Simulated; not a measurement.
# H_i (bond centre, by O) in Li2O (Fm-3m), charge −1

Wanted: the geometry of H_i (bond centre, by O) at charge −1 in Li2O (Fm-3m), and the states that it brings. We take a cell of 81 host atoms with 1 H put in.

Calculated with an electronic-structure code; plane-wave PAW DFT, PBEsol; relaxation and single points of a defect supercell at fixed charge in a uniform background.

### 1. Set-up

The cell holds 82 atoms: 54 Li, 27 O and 1 H. Its edges and angles: a = 9.712 Å, b = 9.712 Å, c = 9.712 Å, α = 60.0°, β = 60.0°, γ = 60.0°. It derives from Li2O (space group Fm-3m). Nearest the centre at fractional (0.625, 0.292, 0.625): H82 at 0.00 Å, O72 at 0.99 Å, Li31 at 0.99 Å, Li68 at 1.90 Å, Li44 at 1.90 Å, Li62 at 1.90 Å, Li40 at 2.49 Å, Li58 at 2.49 Å. The cell carries charge −1.

The host's dielectric constants go in as inputs: 2.94 for the electrons alone, 7.44 with the ions, from a response run on this crystal (DFPT, PBEsol) at that run's own cell.

The cell's shortest repeat is 9.7 Å.

### 2. Geometry, PBEsol

Random displacements of about 0.05 Å break the site symmetry at the start, so that the relaxation can reach a distorted minimum if there is one. Forces are taken at one point at (¼, ¼, ¼). The cell holds 1 electron more than the neutral one, with a uniform background that keeps it neutral on the whole.

qm1.relax/input.yaml

```yaml
crystal:
  lattice:
    - [0.0, 6.86718926, 6.86718926]
    - [6.86718926, 0.0, 6.86718926]
    - [6.86718926, 6.86718926, 0.0]
  atoms:
    - { symbol: Li, position: [0.25, 0.25, 0.25] }
    - { symbol: Li, position: [0.08333333, 0.08333333, 0.08333333] }
    - { symbol: O, position: [0.0, 0.0, 0.0] }
    - { symbol: Li, position: [0.25, 0.25, 0.58333333] }
    - { symbol: Li, position: [0.08333333, 0.08333333, 0.41666667] }
    - { symbol: O, position: [0.0, 0.0, 0.33333333] }
    - { symbol: Li, position: [0.25, 0.25, 0.91666667] }
    - { symbol: Li, position: [0.08333333, 0.08333333, 0.75] }
    - { symbol: O, position: [0.0, 0.0, 0.66666667] }
    - { symbol: Li, position: [0.25, 0.58333333, 0.25] }
    - { symbol: Li, position: [0.08333333, 0.41666667, 0.08333333] }
    - { symbol: O, position: [0.0, 0.33333333, 0.0] }
    - { symbol: Li, position: [0.25, 0.58333333, 0.58333333] }
    - { symbol: Li, position: [0.08333333, 0.41666667, 0.41666667] }
    - { symbol: O, position: [0.0, 0.33333333, 0.33333333] }
    - { symbol: Li, position: [0.25, 0.58333333, 0.91666667] }
    - { symbol: Li, position: [0.08333333, 0.41666667, 0.75] }
    - { symbol: O, position: [0.0, 0.33333333, 0.66666667] }
    - { symbol: Li, position: [0.25, 0.91666667, 0.25] }
    - { symbol: Li, position: [0.08333333, 0.75, 0.08333333] }
    - { symbol: O, position: [0.0, 0.66666667, 0.0] }
    - { symbol: Li, position: [0.25, 0.91666667, 0.58333333] }
    - { symbol: Li, position: [0.08333333, 0.75, 0.41666667] }
    - { symbol: O, position: [0.0, 0.66666667, 0.33333333] }
    - { symbol: Li, position: [0.25, 0.91666667, 0.91666667] }
    - { symbol: Li, position: [0.08333333, 0.75, 0.75] }
    - { symbol: O, position: [0.0, 0.66666667, 0.66666667] }
    - { symbol: Li, position: [0.58333333, 0.25, 0.25] }
    - { symbol: Li, position: [0.41666667, 0.08333333, 0.08333333] }
    - { symbol: O, position: [0.33333333, 0.0, 0.0] }
    - { symbol: Li, position: [0.58333333, 0.25, 0.58333333] }
    - { symbol: Li, position: [0.41666667, 0.08333333, 0.41666667] }
    - { symbol: O, position: [0.33333333, 0.0, 0.33333333] }
    - { symbol: Li, position: [0.58333333, 0.25, 0.91666667] }
    - { symbol: Li, position: [0.41666667, 0.08333333, 0.75] }
    - { symbol: O, position: [0.33333333, 0.0, 0.66666667] }
    - { symbol: Li, position: [0.58333333, 0.58333333, 0.25] }
    - { symbol: Li, position: [0.41666667, 0.41666667, 0.08333333] }
    - { symbol: O, position: [0.33333333, 0.33333333, 0.0] }
    - { symbol: Li, position: [0.58333333, 0.58333333, 0.58333333] }
    - { symbol: Li, position: [0.41666667, 0.41666667, 0.41666667] }
    - { symbol: O, position: [0.33333333, 0.33333333, 0.33333333] }
    - { symbol: Li, position: [0.58333333, 0.58333333, 0.91666667] }
    - { symbol: Li, position: [0.41666667, 0.41666667, 0.75] }
    - { symbol: O, position: [0.33333333, 0.33333333, 0.66666667] }
    - { symbol: Li, position: [0.58333333, 0.91666667, 0.25] }
    - { symbol: Li, position: [0.41666667, 0.75, 0.08333333] }
    - { symbol: O, position: [0.33333333, 0.66666667, 0.0] }
    - { symbol: Li, position: [0.58333333, 0.91666667, 0.58333333] }
    - { symbol: Li, position: [0.41666667, 0.75, 0.41666667] }
    - { symbol: O, position: [0.33333333, 0.66666667, 0.33333333] }
    - { symbol: Li, position: [0.58333333, 0.91666667, 0.91666667] }
    - { symbol: Li, position: [0.41666667, 0.75, 0.75] }
    - { symbol: O, position: [0.33333333, 0.66666667, 0.66666667] }
    - { symbol: Li, position: [0.91666667, 0.25, 0.25] }
    - { symbol: Li, position: [0.75, 0.08333333, 0.08333333] }
    - { symbol: O, position: [0.66666667, 0.0, 0.0] }
    - { symbol: Li, position: [0.91666667, 0.25, 0.58333333] }
    - { symbol: Li, position: [0.75, 0.08333333, 0.41666667] }
    - { symbol: O, position: [0.66666667, 0.0, 0.33333333] }
    - { symbol: Li, position: [0.91666667, 0.25, 0.91666667] }
    - { symbol: Li, position: [0.75, 0.08333333, 0.75] }
    - { symbol: O, position: [0.66666667, 0.0, 0.66666667] }
    - { symbol: Li, position: [0.91666667, 0.58333333, 0.25] }
    - { symbol: Li, position: [0.75, 0.41666667, 0.08333333] }
    - { symbol: O, position: [0.66666667, 0.33333333, 0.0] }
    - { symbol: Li, position: [0.91666667, 0.58333333, 0.58333333] }
    - { symbol: Li, position: [0.75, 0.41666667, 0.41666667] }
    - { symbol: O, position: [0.66666667, 0.33333333, 0.33333333] }
    - { symbol: Li, position: [0.91666667, 0.58333333, 0.91666667] }
    - { symbol: Li, position: [0.75, 0.41666667, 0.75] }
    - { symbol: O, position: [0.66666667, 0.33333333, 0.66666667] }
    - { symbol: Li, position: [0.91666667, 0.91666667, 0.25] }
    - { symbol: Li, position: [0.75, 0.75, 0.08333333] }
    - { symbol: O, position: [0.66666667, 0.66666667, 0.0] }
    - { symbol: Li, position: [0.91666667, 0.91666667, 0.58333333] }
    - { symbol: Li, position: [0.75, 0.75, 0.41666667] }
    - { symbol: O, position: [0.66666667, 0.66666667, 0.33333333] }
    - { symbol: Li, position: [0.91666667, 0.91666667, 0.91666667] }
    - { symbol: Li, position: [0.75, 0.75, 0.75] }
    - { symbol: O, position: [0.66666667, 0.66666667, 0.66666667] }
    - { symbol: H, position: [0.625, 0.291667, 0.625] }
  host:
    repeats: [3, 3, 3]
    atoms:
      - { symbol: Li, position: [0.75, 0.75, 0.75] }
      - { symbol: Li, position: [0.25, 0.25, 0.25] }
      - { symbol: O, position: [0.0, 0.0, 0.0] }
total_charge: -1
basis:
  ecutwfc: 420
  xc_grid: 2
hamiltonian:
  xc: pbesol
  pseudopotentials: { kind: paw, paw: { folder: soft_1 }, xc_functional: pbe }
kpoints:
  mp_grid: { grid: [1, 1, 1], shift: [0.25, 0.25, 0.25] }
scf:
  occupations: { method: fixed }
  max_iter: 80
output:
  forces: true
  charged_corrections:
    epsilon: 2.94
    static_epsilon: 7.44
    defect_position: [0.625, 0.291667, 0.625]
relax:
  f_tol: 0.02
  max_steps: 80
  random_displacement: { amplitude: 0.05, seed: 870 }
checkpoint:
  write: "../qm1.relax.run"
  compress: false
  write_wavefunctions: true
  write_every: 100000
```

Launch:

```console
> dft run input.yaml --threads 4 --pin off --max-ram 7536MiB --backend cpu --events-out ev --progress --plain --runs-dir out
```

Numbers of over 12 decimals in the logs are rounded to 6 here.

The log of the run:

```text
[... repeated set-up lines and file paths are left out, and long positions are rounded to six places ...]
Engine: dft, x86_64-unknown-linux-gnu
Pseudopotentials: kind: paw
Pseudopotential: Li, paw, valence charge 3, recommended cutoff 420 eV (normal), soft_1/Li.paw
Pseudopotential: O, paw, valence charge 6, recommended cutoff 420 eV (normal), soft_1/O.paw
Pseudopotential: H, paw, valence charge 1, recommended cutoff 420 eV (normal), soft_1/H.paw
Functional definition: PBEsol
  exchange = pbesol_x
  correlation = pbesol_c
Crystal: 82 atoms, lattice volume = 647.690 Å³
Basis set: ecut = 420 eV, 12627 PW (Γ), exchange–correlation on 144×144×144 points (8 copies of the dense FFT grid, shifted against one another)
Bands: 245, of which v1, the nominal top of the filled ones, is band 163 counted from 1 (162 counted from 0)
Symmetry: 1 space group operations
k-points: 1
Non-local potential: Li, projectors of the file, l = 0: 3, l = 1: 2, l = 2: 1
Non-local potential: O, projectors of the file, l = 0: 2, l = 1: 2, l = 2: 1
Non-local potential: H, projectors of the file, l = 0: 2, l = 1: 1
PAW form: soft (Blöchl's): semilocal exchange-correlation on the pseudo side does not see the compensation charge
PAW frozen core: O, regenerated for the run's functional, and the local potential with it (the file was generated under x = pbe(κ = 0.804, μ = 0.219515), c = pbe(β = 0.066725))
PAW one-centre angular grid: Li, 110 points (default); XC on 64 Gauss nodes
PAW one-centre angular grid: O, 110 points (default); XC on 64 Gauss nodes
PAW one-centre angular grid: H, 110 points (default); XC on 64 Gauss nodes
Initial density: superposition of atomic densities (chi_scale 0.1, normalization cell, long waves kept (reshape's long-wave potential 0.07 eV rms))
Initial wavefunctions: pseudopotential atomic-orbital guess
Functional: x = pbesol(κ = 0.804, μ = 0.123457), c = pbesol(β = 0.046)
SCF iter   1: F=—  HF=-26185.077105 eV  |F-HF|=—  |Δ(HF+E_count)|=         —  Δρ=5.07e-2  dr2=1.02e1  ethr=3.10e-3  ⟨swp⟩=4.0  Hψ=723  notcnv=0  defer=76
preconditioner: auto → Resta (q_TF=auto, 2.433 Å⁻¹)  ε∞=2.9  [insulator: Δε(μ)=0.168 eV  Ē_g=15.384 eV  n_scr=168 (ndim 8)  ℏωp=21.4 eV  f_vac=0.000  ε∞_Penn≈2.9]
SCF iter   2: F=—  HF=-26185.218918 eV  |F-HF|=—  |Δ(HF+E_count)|=   1.42e-1  Δρ=2.72e-2  dr2=3.80e0  ethr=3.10e-3  ⟨swp⟩=2.0  Hψ=339  notcnv=0  defer=78
SCF iter   3: F=—  HF=-26186.367534 eV  |F-HF|=—  |Δ(HF+E_count)|=    1.15e0  Δρ=2.07e-2  dr2=2.05e0  ethr=1.17e-3  ⟨swp⟩=3.0  Hψ=284  notcnv=0  defer=79
SCF iter   4: F=—  HF=-26185.959730 eV  |F-HF|=—  |Δ(HF+E_count)|=   4.08e-1  Δρ=2.62e-3  dr2=6.04e-2  ethr=6.28e-4  ⟨swp⟩=3.0  Hψ=282  notcnv=0  defer=79
SCF iter   5: F=—  HF=-26185.971088 eV  |F-HF|=—  |Δ(HF+E_count)|=   1.14e-2  Δρ=1.47e-3  dr2=1.53e-2  ethr=1.85e-5  ⟨swp⟩=2.0  Hψ=337  notcnv=0  defer=80
SCF iter   6: F=—  HF=-26185.974870 eV  |F-HF|=—  |Δ(HF+E_count)|=   3.78e-3  Δρ=5.76e-4  dr2=2.40e-3  ethr=4.70e-6  ⟨swp⟩=2.0  Hψ=280  notcnv=0  defer=80
SCF iter   7: F=—  HF=-26185.975828 eV  |F-HF|=—  |Δ(HF+E_count)|=   9.59e-4  Δρ=2.10e-4  dr2=3.30e-4  ethr=7.37e-7  ⟨swp⟩=2.0  Hψ=264  notcnv=0  defer=79
SCF iter   8: F=—  HF=-26185.975876 eV  |F-HF|=—  |Δ(HF+E_count)|=   4.73e-5  Δρ=9.03e-5  dr2=4.96e-5  ethr=1.01e-7  ⟨swp⟩=2.0  Hψ=278  notcnv=0  defer=80
SCF iter   9: F=-26185.975881 eV  HF=-26185.975880 eV  |F-HF|=1.17e-6  |Δ(HF+E_count)|=   4.38e-6  Δρ=2.28e-5  dr2=3.58e-6  ethr=3.07e-9  ⟨swp⟩=4.0  Hψ=630  notcnv=0
SCF 1 converged in 9 iterations: F = -26185.975881 eV  dr2 = 3.58e-6
  greatest PAW one-centre occupation: 1.000 electrons in one spin orbital (limit 2), on the Li atom at site 54 (counted from 0), in its partial waves of l = 0
relax step   1: F+E_penalty+E_count = -26185.97588124 eV  Δ(F+E_penalty+E_count) = +0.000e0 eV  max|allowed force component| = 8.245e0 eV/Å  Δτ_max = 0.0000 Å  (9 SCF iters, dr2 threshold 1.00e-5 eV, accepted)
[... the SCF cycles and remarks between the steps are left out from here to the last step ...]
relax step   2: F+E_penalty+E_count = -26188.26245951 eV  Δ(F+E_penalty+E_count) = -2.287e0 eV  max|allowed force component| = 5.009e0 eV/Å  Δτ_max = 0.1240 Å  (6 SCF iters, dr2 threshold 1.00e-4 eV, accepted)
relax step   3: F+E_penalty+E_count = -26190.31524840 eV  Δ(F+E_penalty+E_count) = -2.053e0 eV  max|allowed force component| = 1.994e0 eV/Å  Δτ_max = 0.1956 Å  (6 SCF iters, dr2 threshold 1.00e-4 eV, accepted)
relax step   4: F+E_penalty+E_count = -26191.13568021 eV  Δ(F+E_penalty+E_count) = -8.204e-1 eV  max|allowed force component| = 1.345e0 eV/Å  Δτ_max = 0.1912 Å  (6 SCF iters, dr2 threshold 1.00e-4 eV, accepted)
relax step   5: F+E_penalty+E_count = -26191.46361012 eV  Δ(F+E_penalty+E_count) = -3.279e-1 eV  max|allowed force component| = 8.060e-1 eV/Å  Δτ_max = 0.1960 Å  (6 SCF iters, dr2 threshold 1.00e-4 eV, accepted)
relax step   6: F+E_penalty+E_count = -26191.84284157 eV  Δ(F+E_penalty+E_count) = -3.792e-1 eV  max|allowed force component| = 1.506e0 eV/Å  Δτ_max = 0.1381 Å  (7 SCF iters, dr2 threshold 1.00e-4 eV, accepted)
relax step   7: F+E_penalty+E_count = -26192.33717887 eV  Δ(F+E_penalty+E_count) = -4.943e-1 eV  max|allowed force component| = 1.276e0 eV/Å  Δτ_max = 0.1973 Å  (6 SCF iters, dr2 threshold 1.00e-4 eV, accepted)
relax step   8: F+E_penalty+E_count = -26192.72098163 eV  Δ(F+E_penalty+E_count) = -3.838e-1 eV  max|allowed force component| = 6.417e-1 eV/Å  Δτ_max = 0.1929 Å  (6 SCF iters, dr2 threshold 1.00e-4 eV, accepted)
relax step   9: F+E_penalty+E_count = -26192.96074779 eV  Δ(F+E_penalty+E_count) = -2.398e-1 eV  max|allowed force component| = 5.649e-1 eV/Å  Δτ_max = 0.1930 Å  (5 SCF iters, dr2 threshold 1.00e-4 eV, accepted)
relax step  10: F+E_penalty+E_count = -26193.22782938 eV  Δ(F+E_penalty+E_count) = -2.671e-1 eV  max|allowed force component| = 8.192e-1 eV/Å  Δτ_max = 0.1953 Å  (5 SCF iters, dr2 threshold 8.06e-5 eV, accepted)
relax step  11: F+E_penalty+E_count = -26193.52257900 eV  Δ(F+E_penalty+E_count) = -2.947e-1 eV  max|allowed force component| = 9.407e-1 eV/Å  Δτ_max = 0.1951 Å  (5 SCF iters, dr2 threshold 1.00e-4 eV, accepted)
relax step  12: F+E_penalty+E_count = -26193.85515591 eV  Δ(F+E_penalty+E_count) = -3.326e-1 eV  max|allowed force component| = 9.253e-1 eV/Å  Δτ_max = 0.1951 Å  (5 SCF iters, dr2 threshold 1.00e-4 eV, accepted)
relax step  13: F+E_penalty+E_count = -26194.21591032 eV  Δ(F+E_penalty+E_count) = -3.608e-1 eV  max|allowed force component| = 9.136e-1 eV/Å  Δτ_max = 0.2000 Å  (5 SCF iters, dr2 threshold 1.00e-4 eV, accepted)
relax step  14: F+E_penalty+E_count = -26194.66077092 eV  Δ(F+E_penalty+E_count) = -4.449e-1 eV  max|allowed force component| = 5.464e-1 eV/Å  Δτ_max = 0.1952 Å  (6 SCF iters, dr2 threshold 1.00e-4 eV, accepted)
relax step  15: F+E_penalty+E_count = -26195.05090693 eV  Δ(F+E_penalty+E_count) = -3.901e-1 eV  max|allowed force component| = 2.211e-1 eV/Å  Δτ_max = 0.2000 Å  (6 SCF iters, dr2 threshold 1.00e-4 eV, accepted)
relax step  16: F+E_penalty+E_count = -26195.16083121 eV  Δ(F+E_penalty+E_count) = -1.099e-1 eV  max|allowed force component| = 1.562e-2 eV/Å  Δτ_max = 0.1883 Å  (6 SCF iters, dr2 threshold 8.01e-6 eV, accepted)
iter 1 solved again at ethr=1.07e-9 eV; its pass at ethr=3.10e-3 eV (dr2=3.49e-6 eV) is discarded
SCF iter   1: F=—  HF=-26195.161013 eV  |F-HF|=—  |Δ(HF+E_count)|=         —  Δρ=2.68e-5  dr2=3.48e-6  ethr=1.07e-9  ⟨swp⟩=1.0  Hψ=560  notcnv=0  defer=78
SCF iter   2: F=—  HF=-26195.160833 eV  |F-HF|=—  |Δ(HF+E_count)|=   1.80e-4  Δρ=1.07e-5  dr2=6.02e-7  ethr=1.07e-9  ⟨swp⟩=2.0  Hψ=276  notcnv=0  defer=78
SCF iter   3: F=—  HF=-26195.160833 eV  |F-HF|=—  |Δ(HF+E_count)|=   1.40e-7  Δρ=5.90e-6  dr2=2.07e-7  ethr=1.85e-10  ⟨swp⟩=2.0  Hψ=260  notcnv=0  defer=78
SCF iter   4: F=-26195.160833 eV  HF=-26195.160833 eV  |F-HF|=1.39e-8  |Δ(HF+E_count)|=   1.15e-7  Δρ=3.90e-6  dr2=7.89e-8  ethr=3.07e-11  ⟨swp⟩=3.0  Hψ=575  notcnv=0
SCF 17 converged in 4 iterations: F = -26195.160833 eV  dr2 = 7.89e-8
relax step  17: F+E_penalty+E_count = -26195.16083291 eV  Δ(F+E_penalty+E_count) = -1.699e-6 eV  max|allowed force component| = 1.557e-2 eV/Å  Δτ_max = 0.0000 Å  (4 SCF iters, accepted)
NSCF: frozen V_eff on 1 k-points
the band table was solved once a step of the walk had ended and its energy, with any forces and stress, was formed, with the checks that follow a solve (1176 applications of the Hamiltonian). They found nothing against the state; [...]
SCF converged after 4 iterations
Free energy (F): -26195.160833 eV
Harris-Foulkes:  -26195.160833 eV  (|F-HF|=1.39e-8)
Internal energy: -26195.160833 eV  (E = F + TS)
E sigma→0 (E₀):  -26195.160833 eV
Fermi energy:    4.656460 eV
--- Per-component energies (eV) ---
  E_band       = -4598.095874
  E_kinetic    = 5559.053981
  E_local      = -15462.719409  (includes V_loc(G=0)·N_el)
  E_nonlocal   = 391.605854
  E_hartree    = 5076.499483
  E_xc         = -2462.518090
  E_vxc        = -3170.787804  (∫ρ·V_xc dr)
  E_paw        = -5466.729300  (= ΣΔE_a)
  E_vpaw       = -2068.302372  (= ΣTr[D̂ρ^β])
  E_aug_tail   = 0.035829  (compensation charges beyond the density's cutoff)
  E_ewald      = -13831.341954
  E_core_change = 0.952774  (= ΣΔE_core)
  E_smearing   = -0.000000  (= −TS)
  E_closure    = 0.000000  (closes the sum)
  E_deformation_potential = -17.803399  (in the stress; not in F)
  Σ components = -26195.160833   (vs F -26195.160833, Δ=0.00e0)
--- Forces (eV/Å), atoms counted from 1 ---
  atom   1  Li    -0.00014838    -0.00208523     0.00155396
  atom   2  Li     0.00170230     0.00201363    -0.00002169
  [... 28 atoms left out ...]
  atom  31  Li    -0.00251925    -0.00087005     0.01511360
  [... 2 atoms left out ...]
  atom  34  Li    -0.00242445    -0.00082637    -0.00789970
  [... 5 atoms left out ...]
  atom  40  Li    -0.00903937    -0.00465854    -0.00568815
  [... 3 atoms left out ...]
  atom  44  Li     0.01234736     0.00002093     0.00543299
  [... 13 atoms left out ...]
  atom  58  Li    -0.00490967    -0.00869844    -0.00694494
  [... 3 atoms left out ...]
  atom  62  Li    -0.00039002     0.01008466     0.00411325
  [... 5 atoms left out ...]
  atom  68  Li     0.00146918     0.00064948     0.01055367
  atom  69  O     -0.00285243    -0.00359035     0.00304905
  [... 2 atoms left out ...]
  atom  72  O     -0.01445470    -0.01556749    -0.00537060
  [... 9 atoms left out ...]
  atom  82  H      0.00879823     0.01136640    -0.00695553
  max |Σ_I F_I| component: 3.62e-5 eV/Å
--- Charged-cell corrections in eV (Makov–Payne, q = -1.000 e, ε = 7.440) ---
  F (periodic)     = -26195.160833  (uncorrected; the corrections below are reported, never added to it)
  E_corr1          = +0.323047  (monopole, q²α_M/2εL)
  F Makov-Payne    = -26194.837786  (F + E_corr1; no measured alignment; for a localised charge, not one spread in a band: unchecked)
  no potential alignment in this run, which stands beside a crystal: run the host's input off dft write-host-input, and read the two finished runs by dft place-levels (neither reads a slab, a wire or a sheet, whose cell leaves a vacuum)
--- Band table (eV) ---
  k-point 0: bands = ["-39.3476", "-39.3289", "-39.2785", "-39.2680", [... 237 left out ...] "16.2468", "16.2481", "16.3099", "16.3302"]
--- Relaxed structure (17 steps of the walk, 17 accepted, 0 SCFs on fresh bases) ---
  F+E_penalty+E_count = -26195.16083291 eV   max|allowed force component| = 1.557e-2 eV/Å
  atoms:
    - { symbol: Li, position: [0.251162, 0.251879, 0.246692] }
    - { symbol: Li, position: [0.084992, 0.084958, 0.080550] }
    [... 28 atoms left out ...]
    - { symbol: Li, position: [0.580342, 0.247617, 0.591053] }
    [... 2 atoms left out ...]
    - { symbol: Li, position: [0.581415, 0.248792, 0.909881] }
    [... 5 atoms left out ...]
    - { symbol: Li, position: [0.584932, 0.584961, 0.580599] }
    [... 3 atoms left out ...]
    - { symbol: Li, position: [0.422096, 0.407465, 0.750288] }
    [... 13 atoms left out ...]
    - { symbol: Li, position: [0.917801, 0.252242, 0.580519] }
    [... 3 atoms left out ...]
    - { symbol: Li, position: [0.740293, 0.089480, 0.750261] }
    [... 5 atoms left out ...]
    - { symbol: Li, position: [0.751080, 0.418296, 0.414551] }
    - { symbol: O, position: [0.667877, 0.335119, 0.330262] }
    [... 2 atoms left out ...]
    - { symbol: O, position: [0.678021, 0.345217, 0.654094] }
    [... 9 atoms left out ...]
    - { symbol: H, position: [0.501409, 0.168747, 0.829665] }
```

Wall time 45 s (4 threads of Intel Xeon 6975P-C (Granite Rapids), shared host); peak memory 1.3 GiB; 2.6 min of CPU time.

Step by step:

```csv
step,energy less that of the first step (eV),largest force component (eV/Å)
1,0.0000,8.2447
2,-2.2866,5.0090
3,-4.3394,1.9937
4,-5.1598,1.3449
5,-5.4877,0.8060
6,-5.8670,1.5061
7,-6.3613,1.2764
8,-6.7451,0.6417
9,-6.9849,0.5649
10,-7.2519,0.8192
11,-7.5467,0.9407
12,-7.8793,0.9253
13,-8.2400,0.9136
14,-8.6849,0.5464
15,-9.0750,0.2211
16,-9.1850,0.0156
17,-9.1850,0.0156
```

The atoms that moved most (Å, from the sites as typed, ahead of the random displacement, the mean shift of all atoms taken out):

```csv
atom,dx,dy,dz,length
H82,0.562,0.561,-1.693,1.870
O72,-0.004,-0.004,0.159,0.159
O63,-0.146,-0.007,0.022,0.147
O45,-0.007,-0.145,0.022,0.147
O39,0.128,-0.008,0.021,0.130
O57,-0.008,0.128,0.021,0.130
O30,-0.007,-0.008,-0.115,0.115
Li29,-0.060,-0.060,0.078,0.115
```

The largest force component ends at 0.0156 eV/Å, within the tolerance of 0.02 eV/Å. The energy fell by 9.18 eV, counted from the randomly displaced start.

Neighbours of H82 at the end:

```csv
atom,distance (Å)
Li31,1.892
Li44,1.893
Li62,1.894
Li29,1.895
Li35,1.897
Li52,1.898
Li7,1.899
Li34,1.905
```

(Part 1 of 2 ends here.)

[Logs are printed without paths, hosts, clocks, repeated set-up lines and the standing remarks that a program may print on its own settings, such as how far it seeks lower states.]

[Hosts, paths, dates, database ids (printed as entryN), source tags and the programs' standing remarks are cut or masked in the printed files.]

[A defect's name tells the site on which it was built; relaxed atoms can leave that site.]

[For some hosts the program warned that the k-mesh of the response run may be too coarse for force constants and the static dielectric constant; such warnings are not shown here.]
